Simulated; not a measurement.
# Static screening against wavenumber in β-Ga₂O₃: Resta's model and a single-pole model

A charge placed in an insulator is screened by the full ε∞ only when seen from afar. Close to it, the electrons have had no room to respond. Anyone who models excitons or charged defects in β-Ga₂O₃, a wide-gap material for power devices and ultraviolet detectors, needs to know how the screening fades as the wavenumber k grows. Two models give this from the valence density and ε∞ alone, and they are tested here against a computed RPA response. The first attempt below contains an error, which is found and corrected further on.

## Two models

Resta's model puts a point charge Z in a uniform electron gas. Linearised Thomas-Fermi theory gives, for the potential energy V of an electron inside a sphere of radius R,

∇²V = q²(V − A), q² = 4πe²g(E_F)

Here e² stands for e²/4πε₀, and g is the density of states per volume at the Fermi level. In an insulator the screening charge is complete at R, where V = A; beyond it V = −Ze²/(ε∞r). The inner solution is

V = A − (Ze²/r) sinh[q(R − r)]/sinh(qR)

Matching the slope at R gives

sinh(qR)/(qR) = ε∞

The Fourier transform of the screening cloud, per unit of Z, is 1 − 1/ε(k). This leads to

1/ε(k) = [q² sin(kR)/(ε∞kR) + k²]/(q² + k²)

It gives 1/ε∞ at k = 0 and tends to 1 at large k. For ε∞ → ∞ it becomes the metal's k²/(q² + k²).

The second model puts all the oscillator strength required by the f-sum rule into one pole:

ε(k) − 1 = (ħω_p)²/E_k²

E_k² = (ħω_p)²/(ε∞ − 1) + (ħω_p)²k²/q² + (ħ²k²/2m₀)²

The first term fixes ε∞, the second restores the Thomas-Fermi metal when the gap closes, and the third is the recoil of a free electron. Both models treat the crystal as homogeneous and isotropic.

## Data and first attempt

| quantity | symbol | value | unit | origin |
| --- | --- | --- | --- | --- |
| volume of the cell | V | 105.1 | Å³ | from the cell |
| valence electrons in the cell: 4 Ga × 3 + 6 O × 6 (filled d shells not counted) | N | 48 | – | counted from the periodic table |
| origin of the cell | cell | relaxed with r2SCAN | – | structure |
| k-point mesh of the calculation | k | 6×6×4 | – | setting of the run |
| bands in the screening | N_b | 311 | – | computed [1] |
| Kohn-Sham gap on the mesh | E_g | 3.035 | eV | computed [1] |
| RPA dielectric constant on the mesh, mean of the three principal values | ε_∞ | 3.551 | – | computed [1] |
| wavenumber 1 (mean of ∣q+G∣ in a bin) | k_1 | 1.01 | 1/Å | computed [1] |
| wavenumber 2 (mean of ∣q+G∣ in a bin) | k_2 | 1.51 | 1/Å | computed [1] |
| wavenumber 3 (mean of ∣q+G∣ in a bin) | k_3 | 3.00 | 1/Å | computed [1] |

[1] Computed: unnamed code, G0W0 on r2SCAN, plane waves, PAW.

Constants: ħ^2/2m_0 = 3.81 eV Å²; e^2/4πε_0 = 14.4 eV Å; a_B = 0.52918 Å.

The starting structure came from the Crystallography Open Database and was then relaxed. The density of valence electrons is

n = N/V = 48/105.1 = 0.4567 Å⁻³

The plasma energy follows:

ħω_p = √(8πn · e² · ħ²/2m₀) = √(8π × 0.4567 × 14.4 × 3.81) = 25.09 eV

The Fermi wavenumber is

k_F = (3π²n)^(1/3) = (3π² × 0.4567)^(1/3) = 2.382 Å⁻¹

For q, the Fermi sphere holds k_F³/(6π²) states per volume. Differentiating by the energy gives g = m₀k_F/(2π²ħ²). With a_B = ħ²/(m₀e²),

q = √(2k_F/(πa_B)) = √(2 × 2.382/(π × 0.52918)) = 1.693 Å⁻¹

## The alarm and the repair

This q is only 0.71 of k_F. In simple metals q is close to k_F or somewhat above it. The present density is a few times that of a dense simple metal, but q² ∝ k_F makes q/k_F vary only as n^(−1/6), which lowers the ratio by some 15 %. That cannot explain 0.71.

The fault is in the count of states. The expression for k_F placed two electrons, one of each spin, in every k state; the expression for g counted one. With both spins g = m₀k_F/(π²ħ²), and

q = √(4k_F/(πa_B)) = √(4 × 2.382/(π × 0.52918)) = 2.394 Å⁻¹

Now q/k_F is 1.0, as it should be at this density.

## Resta's model

The radius needs the root u = qR of sinh(u)/u = 3.551. The left side is about 3.3 at u = 3 and about 3.8 at u = 3.2. Halving this interval repeatedly, and keeping the half that contains the root, gives u = 3.091. The check is

sinh(3.091)/3.091 = 3.551

R = u/q = 3.091/2.394 = 1.29 Å

With angles in radians, the three wavenumbers give

1/ε(k₁) = [2.394² × sin(1.01 × 1.29)/(3.551 × 1.01 × 1.29) + 1.01²]/(2.394² + 1.01²) = 0.328

1/ε(k₂) = [2.394² × sin(1.51 × 1.29)/(3.551 × 1.51 × 1.29) + 1.51²]/(2.394² + 1.51²) = 0.381

1/ε(k₃) = [2.394² × sin(3.00 × 1.29)/(3.551 × 3.00 × 1.29) + 3.00²]/(2.394² + 3.00²) = 0.592

A metal of the same density would have, at k₁,

1/ε = 1.01²/(2.394² + 1.01²) = 0.151

## The single pole

Write D = 1/(ε − 1), so that 1/ε = 1/(1 + 1/D), with

D = 1/(ε∞ − 1) + (k/q)² + [(ħ²k²/2m₀)/ħω_p]²

At k₁: D = 1/(3.551 − 1) + (1.01/2.394)² + (3.81 × 1.01²/25.09)² = 0.5700 + 0.02400, so 1/ε = 0.373

At k₂: D = 1/(3.551 − 1) + (1.51/2.394)² + (3.81 × 1.51²/25.09)² = 0.7898 + 0.1199, so 1/ε = 0.476

At k₃: D = 1/(3.551 − 1) + (3.00/2.394)² + (3.81 × 3.00²/25.09)² = 1.962 + 1.868, so 1/ε = 0.793

In each sum the first number joins the gap and Thomas-Fermi terms; the second is the recoil.

## Against the RPA response

The reference is itself computed: the diagonal of the static RPA inverse dielectric matrix, built on r2SCAN levels and averaged over bins of wavenumber.

| quantity | estimate | reference | unit | estimate less reference |
| --- | --- | --- | --- | --- |
| Resta's 1/ε at k₁, against the diagonal of the static RPA inverse dielectric matrix, averaged over the bin | 0.328 | 0.424 (a) | – | −0.0960 (−23 %) |
| Resta's 1/ε at k₂, against the diagonal of the static RPA inverse dielectric matrix, averaged over the bin | 0.381 | 0.529 (a) | – | −0.148 (−28 %) |
| Resta's 1/ε at k₃, against the diagonal of the static RPA inverse dielectric matrix, averaged over the bin | 0.592 | 0.789 (a) | – | −0.197 (−25 %) |
| single-pole model at k₁, same reference | 0.373 | 0.424 (a) | – | −0.0510 (−12.0 %) |
| single-pole model at k₂, same reference | 0.476 | 0.529 (a) | – | −0.0530 (−10.0 %) |
| single-pole model at k₃, same reference | 0.793 | 0.789 (a) | – | +0.0040 (+0.5 %) |

(a) Full calculation, as in [1].

Resta's model screens too strongly throughout, with 1/ε about a quarter too low. The single pole is low by 10 to 12 % at the two smaller wavenumbers and agrees at the largest. Agreement at k → 0 is no test, since ε∞ is an input taken from the same calculation.

**Recoil.** This explains much of Resta's miss at k₃. Without its recoil term the single pole would give about 0.66 there, so recoil supplies roughly 0.13 of the 0.201 between the models. At k₁ it supplies only 0.01. Thomas-Fermi theory assumes slow variation and lets ε − 1 fall as k⁻², where the true response ends in k⁻⁴ beyond 2k_F.

**Deep oxygen s electrons.** Treating them as part of a free gas is a minor fault. Leaving them out removes a quarter of the electrons and, with q ∝ n^(1/6), lowers q by about 5 %. At fixed ε∞ Resta's result depends only on k/q, so this acts like a 5 % larger k. From the slope between k₂ and k₃, 1/ε(k₃) would rise by only about 0.02.

**The degenerate gas.** What remains at small k points to the gas picture itself. The reference rises faster with k, which means a wider screening cloud than Resta's. Bound electrons cannot crowd around a charge as freely as a Thomas-Fermi gas; this cause is argued, not isolated. Local fields also enter the reference, but their long-wave part is already in ε∞, and the sign of their further change with k is not established here.

**The close hit at k₃.** This is a crossing of two curves: in the full calculation 1/ε lies above the single-pole model at smaller k and slightly below it at larger k. Errors in the model's terms compensate near k₃. To meet the reference at k₁, the single pole would need a Thomas-Fermi term about 1.8 times as large; the same factor at k₃ would give about 0.84, too high. The electron count is not sharp either. Including the ten d electrons of each gallium atom would lower the model's 1/ε(k₃) by about 0.06. These compact shells respond mainly at large k, so the proper count lies somewhere between.

## Use in an exciton calculation

The single-pole curve can replace the full screening when the electron-hole attraction, 4πe²/(k²ε(k)), is needed at many wavenumbers. An error in 1/ε passes directly into the attraction, so the pairs are bound too weakly. For a pair of size a, kinetic energy goes as 1/a² and attraction as −s/a; the minimum gives a binding energy proportional to s². A 10 % weaker attraction would therefore cost about 20 % of the binding if all of it came from k near 1 to 1.5 Å⁻¹. A wide pair draws mostly on smaller k and suffers less.

That is acceptable for a first absorption spectrum or for comparing strained crystals. It is not enough for a binding energy wanted to a few per cent, which calls for the full matrix and, in this polar crystal, for the screening by the lattice as well. Resta's curve, with its error of a quarter, serves for a rough picture of the potential near a charged defect.

Wall times in the study that this comes from, which may hold more runs than are used here (r2SCAN, Ga2O3, 10 atoms, cutoff 500 eV), all on 1 × NVIDIA H100 80GB HBM3 (shared by up to 6 runs) with 3 threads of AMD EPYC 7R13 (Zen 3), shared host:

| run | k-mesh | empty bands | screening cutoff | frequencies | wall time |
| --- | --- | --- | --- | --- | --- |
| cell relaxation | 8×8×4 | – | – | – | 24 s |
| G0W0 | 6×6×4 | 267 | 108 eV | contour deformation | 4.5 min |
